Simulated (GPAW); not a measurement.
YOF (P4/nmm), treated twice.

```
Y O F
1.0
     3.83227    0.00000    0.00000
     0.00000    3.83227    0.00000
     0.00000    0.00000    5.44666
Y O F
2 2 2
Direct
  0.50000 0.00000 0.71148
  0.00000 0.50000 0.28852
  0.00000 0.00000 0.50000
  0.50000 0.50000 0.50000
  0.50000 0.50000 0.00000
  0.00000 0.00000 0.00000
```

The cell and positions are those that the Materials Project relaxed with its own functionals (PBE, PBE+U or r2SCAN), kept fixed.

The first (GPAW, G0W0 on LDA, PAW, 4×4×2 mesh, 125 bands, screening to 78 eV, Godby-Needs plasmon pole) moved the gap on the mesh from 4.80 eV to 6.47 eV.

**Question.** What gap does the second give (GPAW, one-shot HSE06 on LDA, PAW, 4×4×2 mesh, static)?

6.82 eV, that is +0.35 eV from the first. A hybrid holds a fixed share of exchange, and no screening is computed.

The 4×4×2 mesh is coarse for this cell, which bears on the long-range parts of exchange and screening.

Measured cost of this study's runs, whether or not they are used above (GPAW, YOF, 6 atoms, cutoff 600 eV), all on 4 MPI ranks of Arm Neoverse V1, shared host:

| run | level | k-mesh | bands | screening cutoff | frequencies | wall time |
| --- | --- | --- | --- | --- | --- | --- |
| SCF | LDA | 6×6×4 | – | – | – | 21 s |
| states at fixed density | LDA | 4×4×2 | 279 | – | – | 70 s |
| G0W0 | LDA | 4×4×2 | 125 | 78 eV | plasmon pole | 60 s |
| hybrid levels | HSE06 on LDA | 4×4×2 | – | – | – | 4.7 s |

Each time is that of one step. Some steps read the files of earlier runs, which need not all be listed here.

[Paths, hosts, dates, memory and timing lines, banners, echoed tables and standing remarks are left out of the program output.]

[Logs are printed without paths, hosts, clocks, repeated set-up lines and the standing remarks that a program may print on its own settings, such as how far it seeks lower states.]

[Runs of the session that timed out or met a known fault of the program may be left out.]

[Hosts, paths, dates, database ids (printed as entryN), source tags and the programs' standing remarks are cut or masked in the printed files.]
